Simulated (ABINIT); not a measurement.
**Tellurium (P3_121, 3 atoms a cell): G0W0 in ABINIT against the k mesh**

Aim: move the k mesh of a G0W0 run on Tellurium (P3_121, 3 atoms a cell) over a wide range.

Method: PBE and many-body steps on it, plane waves, in ABINIT 10.8.3.

The database entry behind the starting cell differs from later determinations by our own check (inner coordinate of an old entry), so it need not match the best structure at ambient conditions.

## 1. Set-up

The structure is trigonal, space group P3_121 (No. 152). Conventional cell: a = 4.454 Å, b = 4.454 Å, c = 5.924 Å, α = 90.00°, β = 90.00°, γ = 120.00°. Nearest to Te lie 2 Te at 2.86 Å.

The cell and positions come from the Crystallography Open Database and are kept as given unless a step says otherwise. Spin-orbit coupling is left out unless a step names it.

## 2. Empty states on the mesh, 3×3×2 mesh, 359 bands

This step: ABINIT 10.8.3; DFT, PBE, plane waves, norm-conserving pseudopotentials.

The sums over transitions need many empty states on a uniform mesh; this step solves for them.

Input file run.abi:

```
acell 3*1.0 Angstrom
rprim 
  4.454000000025 -0.000000000006 0.000000000000
  -2.227000000008 3.857277148481 0.000000000000
  0.000000000000 0.000000000000 5.924000000000
ntypat 1
znucl 52
natom 3
typat 1 1 1
xred 
  0.269000000000 0.000000000000 0.333333333333
  0.000000000000 0.269000000000 0.666666666667
  0.731000000000 0.731000000000 -0.000000000000
pp_dirpath "pseudos"
pseudos "Te.upf"
ecut 34
ngkpt 3 3 2
nshiftk 1
shiftk 0 0 0
kptopt 1
chksymbreak 0
iscf -2
irdden 1
istwfk *1
nband 359
nbdbuf 32
tolwfr 1e-09
nstep 60
prtvol 0
indata_prefix "in"
outdata_prefix "out"
tmpdata_prefix "tmp"
```

Run with:

```sh
$ OMP_NUM_THREADS=1 mpirun -n 4 abinit run.abi > log
```

Numbers of over 12 decimals in the logs are rounded to 6 here.

What it wrote:

```text
.Version 10.8.3 of ABINIT. v10.8.2 released Aug 2026.

 Symmetries : space group P3_1 2 1 (#152); Bravais hP (primitive hexag.)
[... echo of the input left out ...]
== DATASET  1 ==================================================================
-   mpi_nproc: 4, omp_nthreads: 1 (-1 if OMP is not activated)

--- !DatasetInfo
iteration_state: {dtset: 1, }
dimensions: {natom: 3, nkpt: 6, mband: 359, nsppol: 1, nspinor: 1, nspden: 1, mpw: 6557, }
cutoff_energies: {ecut:  34.0, pawecutdg:  -1.0, }
[...]
4.38957    4.40036    4.43849    4.43849    4.45032    4.49436    4.50441    4.50441
   4.52743    4.53092    4.53094    4.53289    4.56879    4.57088    4.57096    4.58020
   4.58062    4.60121    4.60848    4.61560    4.61751    4.62082    4.62573
 prteigrs : prtvol=0 or 1, do not print more k-points.

== END DATASET(S) ==============================================================
================================================================================

 -outvars: echo values of variables after computation  --------
            nband         359
             nkpt           6
          spgroup         152
 [... the other variables as echoed above ...]

 Calculation completed.
```

It took 4.4 min on 4 MPI ranks of Arm Neoverse V1, shared host; peak memory 0.53 GiB; 17 min of CPU time.

This step gave:

| Property | Result |
| --- | --- |
| gap | 0.1739 eV |
| k of the valence top | 0.3333, 0.3333, 0.5 |
| k of the conduction bottom | 0.3333, 0.3333, 0.5 |
| least direct gap | 0.1739 eV |
| k points computed | 6 |
| lowest point of the top converged band, above the valence top | 110.1637 eV |

On this mesh the gap is 0.174 eV.

The density comes from a self-consistent run that is not shown.

## 3. Empty states on the mesh, 3×3×1 mesh, 110 bands

run.abi, as its differences from that of step 2:

```diff
@@ -16,3 +16,3 @@
 ecut 34
-ngkpt 3 3 2
+ngkpt 3 3 1
 nshiftk 1
@@ -24,4 +24,4 @@
 istwfk *1
-nband 359
-nbdbuf 32
+nband 110
+nbdbuf 10
 tolwfr 1e-09
```

Run with:

```sh
$ OMP_NUM_THREADS=1 mpirun -n 3 abinit run.abi > log
```

What it wrote:

```text
.Version 10.8.3 of ABINIT. v10.8.2 released Aug 2026.

 Symmetries : space group P3_1 2 1 (#152); Bravais hP (primitive hexag.)
[... echo of the input left out ...]
== DATASET  1 ==================================================================
-   mpi_nproc: 3, omp_nthreads: 1 (-1 if OMP is not activated)

--- !DatasetInfo
iteration_state: {dtset: 1, }
dimensions: {natom: 3, nkpt: 3, mband: 110, nsppol: 1, nspinor: 1, nspden: 1, mpw: 6557, }
cutoff_energies: {ecut:  34.0, pawecutdg:  -1.0, }
[...]
1.50019    1.50019    1.50302    1.51150    1.51150    1.52951    1.53734    1.56785
   1.56785    1.59998    1.59998    1.61951    1.62888    1.62888    1.63408    1.66540
   1.67433    1.67433    1.72201    1.72288    1.73424    1.73736
 prteigrs : prtvol=0 or 1, do not print more k-points.

== END DATASET(S) ==============================================================
================================================================================

 -outvars: echo values of variables after computation  --------
            nband         110
             nkpt           3
          spgroup         152
 [... the other variables as echoed above ...]

 Calculation completed.
```

Wall time 20 s (3 MPI ranks); peak memory 0.27 GiB.

Numbers from this step:

```
gap                                                           : 1.636 eV
k of the valence top                                          : 0.3333, 0, 0
k of the conduction bottom                                    : 0.3333, 0, 0
least direct gap                                              : 1.636 eV
k points computed                                             : 3
lowest point of the top converged band, above the valence top : 40.19 eV
```

On this mesh the gap is 1.636 eV.

## 4. Empty states on the mesh, 3×3×4 mesh, 110 bands

run.abi, as its differences from that of step 3:

```diff
@@ -16,3 +16,3 @@
 ecut 34
-ngkpt 3 3 1
+ngkpt 3 3 4
 nshiftk 1
```

Run with:

```sh
$ OMP_NUM_THREADS=1 mpirun -n 4 abinit run.abi > log
```

What it wrote:

```text
.Version 10.8.3 of ABINIT. v10.8.2 released Aug 2026.

 Symmetries : space group P3_1 2 1 (#152); Bravais hP (primitive hexag.)
[... echo of the input left out ...]
== DATASET  1 ==================================================================
-   mpi_nproc: 4, omp_nthreads: 1 (-1 if OMP is not activated)

--- !DatasetInfo
iteration_state: {dtset: 1, }
dimensions: {natom: 3, nkpt: 10, mband: 110, nsppol: 1, nspinor: 1, nspden: 1, mpw: 6557, }
cutoff_energies: {ecut:  34.0, pawecutdg:  -1.0, }
[...]
1.50019    1.50019    1.50302    1.51150    1.51150    1.52951    1.53734    1.56785
   1.56785    1.59998    1.59998    1.61951    1.62888    1.62888    1.63408    1.66540
   1.67433    1.67433    1.72201    1.72288    1.73424    1.73736
 prteigrs : prtvol=0 or 1, do not print more k-points.

== END DATASET(S) ==============================================================
================================================================================

 -outvars: echo values of variables after computation  --------
            nband         110
             nkpt          10
          spgroup         152
 [... the other variables as echoed above ...]

 Calculation completed.
```

Wall time 55 s (4 MPI ranks); peak memory 0.42 GiB.

Numbers from this step:

| Property | Result |
| --- | --- |
| gap | 0.1739 eV |
| k of the valence top | 0.3333, 0.3333, 0.5 |
| k of the conduction bottom | 0.3333, 0.3333, 0.5 |
| least direct gap | 0.1739 eV |
| k points computed | 10 |
| lowest point of the top converged band, above the valence top | 38.59 eV |

On this mesh the gap is 0.174 eV.

## 5. Empty states on the mesh, 6×6×4 mesh, 110 bands

run.abi, as its differences from that of step 4:

```diff
@@ -16,3 +16,3 @@
 ecut 34
-ngkpt 3 3 4
+ngkpt 6 6 4
 nshiftk 1
```

What it wrote:

```text
.Version 10.8.3 of ABINIT. v10.8.2 released Aug 2026.

 Symmetries : space group P3_1 2 1 (#152); Bravais hP (primitive hexag.)
[... echo of the input left out ...]
== DATASET  1 ==================================================================
-   mpi_nproc: 4, omp_nthreads: 1 (-1 if OMP is not activated)

--- !DatasetInfo
iteration_state: {dtset: 1, }
dimensions: {natom: 3, nkpt: 24, mband: 110, nsppol: 1, nspinor: 1, nspden: 1, mpw: 6557, }
cutoff_energies: {ecut:  34.0, pawecutdg:  -1.0, }
[...]
1.50019    1.50019    1.50302    1.51150    1.51150    1.52951    1.53734    1.56785
   1.56785    1.59998    1.59998    1.61951    1.62888    1.62888    1.63408    1.66540
   1.67433    1.67433    1.72201    1.72288    1.73424    1.73736
 prteigrs : prtvol=0 or 1, do not print more k-points.

== END DATASET(S) ==============================================================
================================================================================

 -outvars: echo values of variables after computation  --------
            nband         110
             nkpt          24
          spgroup         152
 [... the other variables as echoed above ...]

 Calculation completed.
```

It took 1.9 min on 4 MPI ranks; peak memory 0.57 GiB.

This step gave:

- gap: 0.1739 eV
- k of the valence top: 0.3333, 0.3333, 0.5
- k of the conduction bottom: 0.3333, 0.3333, 0.5
- least direct gap: 0.1739 eV
- k points computed: 24
- lowest point of the top converged band, above the valence top: 38.59 eV

On this mesh the gap is 0.174 eV.

## 6. Screening, 3×3×1 mesh, 100 bands, screening to 130.6 eV

The RPA dielectric matrix is built and inverted for each q.

This step: RPA screening on PBE, plane waves, norm-conserving pseudopotentials.

run.abi, as its differences from that of step 5:

```diff
@@ -16,3 +16,3 @@
 ecut 34
-ngkpt 6 6 4
+ngkpt 3 3 1
 nshiftk 1
@@ -21,10 +21,11 @@
 chksymbreak 0
-iscf -2
-irdden 1
 istwfk *1
-nband 110
-nbdbuf 10
-tolwfr 1e-09
-nstep 60
-prtvol 0
+occopt 1
+irdwfk 1
+optdriver 3
+nband 100
+ecuteps 4.8
+inclvkb 2
+awtr 1
+symchi 1
 indata_prefix "in"
```

What it wrote:

```text
.Version 10.8.3 of ABINIT. v10.8.2 released Aug 2026.

 Symmetries : space group P3_1 2 1 (#152); Bravais hP (primitive hexag.)
[... echo of the input left out ...]
== DATASET  1 ==================================================================
-   mpi_nproc: 4, omp_nthreads: 1 (-1 if OMP is not activated)

--- !DatasetInfo
iteration_state: {dtset: 1, }
dimensions: {natom: 3, nkpt: 3, mband: 100, nsppol: 1, nspinor: 1, nspden: 1, mpw: 6557, }
cutoff_energies: {ecut:  34.0, pawecutdg:  -1.0, }
electrons: {nelect:   4.80000000E+01, charge:   0.00000000E+00, occopt:   1.00000000E+00, tsmear:   1.00000000E-02, }

 SCREENING: Calculation of the susceptibility and dielectric matrices

 Based on a program developped by R.W. Godby, V. Olevano, G. Onida, and L. Reining.
 Incorporated in ABINIT by V. Olevano, G.-M. Rignanese, and M. Torrent.
.Using double precision arithmetic ; gwpc =  8

[... cell and pseudopotentials left out ...]
--------------------------------------------------------------------------------

 ==== K-mesh for the wavefunctions ====
 Number of points in the irreducible wedge :     3
[... list of points left out ...]
 Together with  6 symmetry operations and time-reversal symmetry
 yields     9 points in the full Brillouin Zone.

 ==== Q-mesh for the screening function ====
 Number of points in the irreducible wedge :     3
[... list of points left out ...]
 Together with  6 symmetry operations and time-reversal symmetry
 yields     9 points in the full Brillouin Zone.

 setmesh: FFT mesh size selected  =    27x   27x   45
          total number of points  =        32805

 vcoul_init : cutoff-mode = AUXILIARY_FUNCTION
 q-points for optical limit:   1
     1)      0.000010    0.000020    0.000030

- screening: taking advantage of time-reversal symmetry
- Maximum band index for partially occupied states nbvw = 24
- Remaining bands to be divided among processors   nbcw = 76
- Number of bands treated by each node ~19

 Number of electrons calculated from density =   48.0000; Expected =   48.0000
 average of density, n =  0.069887
 r_s =    1.5060
 omega_plasma =   25.5009 [eV]

 calculating chi0 at frequencies [eV] :
  1    0.000000E+00    0.000000E+00
  2    0.000000E+00    2.550086E+01

--------------------------------------------------------------------------------
  q-point number  1        q = ( 0.000000, 0.000000, 0.000000) [r.l.u.]
--------------------------------------------------------------------------------
[... chi0 elements left out ...]
 For q-point:  0.000010 0.000020 0.000030
  dielectric constant =  42.0261
  dielectric constant without local fields =  48.0664

  Average fulfillment of the sum rule on Im[epsilon] for q-point    1 :     54.53  [%]
[... wings left out ...]
  q-point number  2        q = ( 0.333333, 0.000000, 0.000000) [r.l.u.]
--------------------------------------------------------------------------------
[... chi0 elements left out ...]
  Average fulfillment of the sum rule on Im[epsilon] for q-point    2 :     62.37  [%]

 [... 1 further q-points ...]
```

The job ended after 10 s (4 MPI ranks; peak memory 0.67 GiB; 41 s of CPU time).

Numbers from this step:

* ε∞ with local fields, on this mesh, along the program's q direction: 42.03
* the same without local fields: 48.07
* plasma frequency: 25.50 eV
* plane waves in the screening matrix: 329

Local fields lower ε∞ by 13 %. On a Γ-centred mesh this coarse the value itself is usually too large, while a short band sum pulls it down.

## 7. 3×3×1

This step: G0W0 on PBE, plane waves, norm-conserving pseudopotentials.

run.abi, as its differences from that of step 6:

```diff
@@ -24,8 +24,17 @@
 irdwfk 1
-optdriver 3
+optdriver 4
 nband 100
+gwcalctyp 0
+ecutsigx 34
+symsigma 1
+nkptgw 2
+kptgw 
+  0.3333333333 0.0000000000 0.0000000000
+  0.0000000000 0.0000000000 0.0000000000
+bdgw 
+  23 26
+  22 26
 ecuteps 4.8
-inclvkb 2
-awtr 1
-symchi 1
+irdscr 1
+ppmodel 1
 indata_prefix "in"
```

What it wrote:

```text
.Version 10.8.3 of ABINIT. v10.8.2 released Aug 2026.

 Symmetries : space group P3_1 2 1 (#152); Bravais hP (primitive hexag.)
[... echo of the input left out ...]
== DATASET  1 ==================================================================
-   mpi_nproc: 4, omp_nthreads: 1 (-1 if OMP is not activated)

--- !DatasetInfo
iteration_state: {dtset: 1, }
dimensions: {natom: 3, nkpt: 3, mband: 100, nsppol: 1, nspinor: 1, nspden: 1, mpw: 6557, }
cutoff_energies: {ecut:  34.0, pawecutdg:  -1.0, }
electrons: {nelect:   4.80000000E+01, charge:   0.00000000E+00, occopt:   1.00000000E+00, tsmear:   1.00000000E-02, }

 SIGMA: Calculation of the GW corrections

 Based on a program developped by R.W. Godby, V. Olevano, G. Onida, and L. Reining.
 Incorporated in ABINIT by V. Olevano, G.-M. Rignanese, and M. Torrent.
.Using double precision arithmetic ; gwpc =  8

[... cell and pseudopotentials left out ...]
--------------------------------------------------------------------------------

 ==== K-mesh for the wavefunctions ====
 Number of points in the irreducible wedge :     3
[... list of points left out ...]
 Together with  6 symmetry operations and time-reversal symmetry
 yields     9 points in the full Brillouin Zone.

 ==== Q-mesh for screening function ====
 Number of points in the irreducible wedge :     3
[... list of points left out ...]
 Together with  6 symmetry operations and time-reversal symmetry
 yields     9 points in the full Brillouin Zone.

 vcoul_init : cutoff-mode = AUXILIARY_FUNCTION
 q-points for optical limit:   1
     1)      0.000010    0.000020    0.000030
 setmesh: FFT mesh size selected  =    40x   40x   60
          total number of points  =        96000

 Number of electrons calculated from density =   48.0000; Expected =   48.0000
 average of density, n =  0.069887
 r_s =    1.5060
 omega_plasma =   25.5009 [eV]

 === KS Band Gaps ===
  >>>> For spin  1
   Minimum direct gap =   1.6364 [eV], located at k-point      :   0.3333  0.0000  0.0000
   Fundamental gap    =   1.6364 [eV], Top of valence bands at :   0.3333  0.0000  0.0000
                                       Bottom of conduction at :   0.3333  0.0000  0.0000
 SIGMA fundamental parameters:
 PLASMON POLE MODEL  1
 number of plane-waves for SigmaX                 6557
 number of plane-waves for SigmaC and W            329
 number of plane-waves for wavefunctions          6557
 number of bands                                   100
 number of independent spin polarizations            1
 number of spinorial components                      1
 number of k-points in IBZ                           3
 number of q-points in IBZ                           3
 number of symmetry operations                       6
 number of k-points in BZ                            9
 number of q-points in BZ                            9
 number of frequencies for dSigma/dE                 9
 frequency step for dSigma/dE [eV]                0.25
 number of omega for Sigma on real axis              0
 max omega for Sigma on real axis  [eV]           0.00
 zcut for avoiding poles [eV]                     0.10

 EPSILON^-1 parameters (SCR file):
 dimension of the eps^-1 matrix on file            329
 dimension of the eps^-1 matrix used               329
 number of plane-waves for wavefunctions          6557
 number of bands                                   100
 number of q-points in IBZ                           3
 number of frequencies                               2
 number of real frequencies                          1
 number of imag frequencies                          1

 matrix elements of self-energy operator (all in [eV])

 Perturbative Calculation

--- !SelfEnergy_ee
iteration_state: {dtset: 1, }
kpoint     : [   0.333,    0.000,    0.000, ]
spin       : 1
KS_gap     :    1.636
QP_gap     :    2.015
Delta_QP_KS:    0.378
data: !SigmaeeData |
     Band     E0 <VxcDFT>   SigX SigC(E0)      Z dSigC/dE  Sig(E)    E-E0       E
       23   3.731 -11.895 -14.159   1.704   0.781  -0.281 -12.332  -0.437   3.294
       24   3.880 -11.983 -14.451   1.857   0.780  -0.282 -12.460  -0.477   3.403
       25   5.516 -11.686  -9.012  -2.800   0.786  -0.272 -11.785  -0.098   5.418
       26   5.678 -11.648  -8.837  -2.922   0.786  -0.273 -11.735  -0.087   5.591

--- !SelfEnergy_ee
iteration_state: {dtset: 1, }
kpoint     : [   0.000,    0.000,    0.000, ]
spin       : 1
KS_gap     :    1.861
QP_gap     :    2.190
Delta_QP_KS:    0.330
data: !SigmaeeData |
     Band     E0 <VxcDFT>   SigX SigC(E0)      Z dSigC/dE  Sig(E)    E-E0       E
       22   3.007 -11.470 -14.053   2.002   0.776  -0.289 -11.920  -0.451   2.557
       23   3.007 -11.470 -14.053   2.002   0.776  -0.289 -11.920  -0.451   2.557
       24   3.836 -11.686 -14.265   1.943   0.779  -0.284 -12.182  -0.496   3.340
       25   5.696 -12.141  -9.732  -2.621   0.781  -0.280 -12.307  -0.166   5.530
       26   5.696 -12.141  -9.732  -2.621   0.781  -0.280 -12.307  -0.166   5.530

== END DATASET(S) ==============================================================
================================================================================

 -outvars: echo values of variables after computation  --------
           etotal      0.0000000000E+00
            nband         100
             nkpt           3
          spgroup         152
 [... the other variables as echoed above ...]

 Calculation completed.
```

Wall time 7.5 s (4 MPI ranks); peak memory 0.61 GiB; 30 s of CPU time.

Numbers from this step:

```
G0W0 gap on the points computed              : 2.015 eV
starting gap on the mesh                     : 1.636 eV
k of the valence top                         : 0.3333, 0, 0
k of the conduction bottom                   : 0.3333, 0, 0
Z at the valence top                         : 0.78
Z at the conduction bottom                   : 0.786
least direct G0W0 gap on the computed points : 2.015 eV
```

(Continued in part 2 of 2.)

[Paths, hosts, dates, memory and timing lines, banners, echoed tables and standing remarks are left out of the program output.]

[Logs are printed without paths, hosts, clocks, repeated set-up lines and the standing remarks that a program may print on its own settings, such as how far it seeks lower states.]

[Runs of the session that timed out or met a known fault of the program may be left out.]

[Hosts, paths, dates, database ids (printed as entryN), source tags and the programs' standing remarks are cut or masked in the printed files.]

[G0W0 gaps are taken among the corrected bands and points alone; a level outside them can change the order at an edge.]

[Where the unnamed code stands beside ABINIT at settings called matched, ABINIT's density can come from a denser mesh and the files from another edition; pairs whose starting gaps differed by over 0.03 eV were left out, so agreement reads better than it is.]
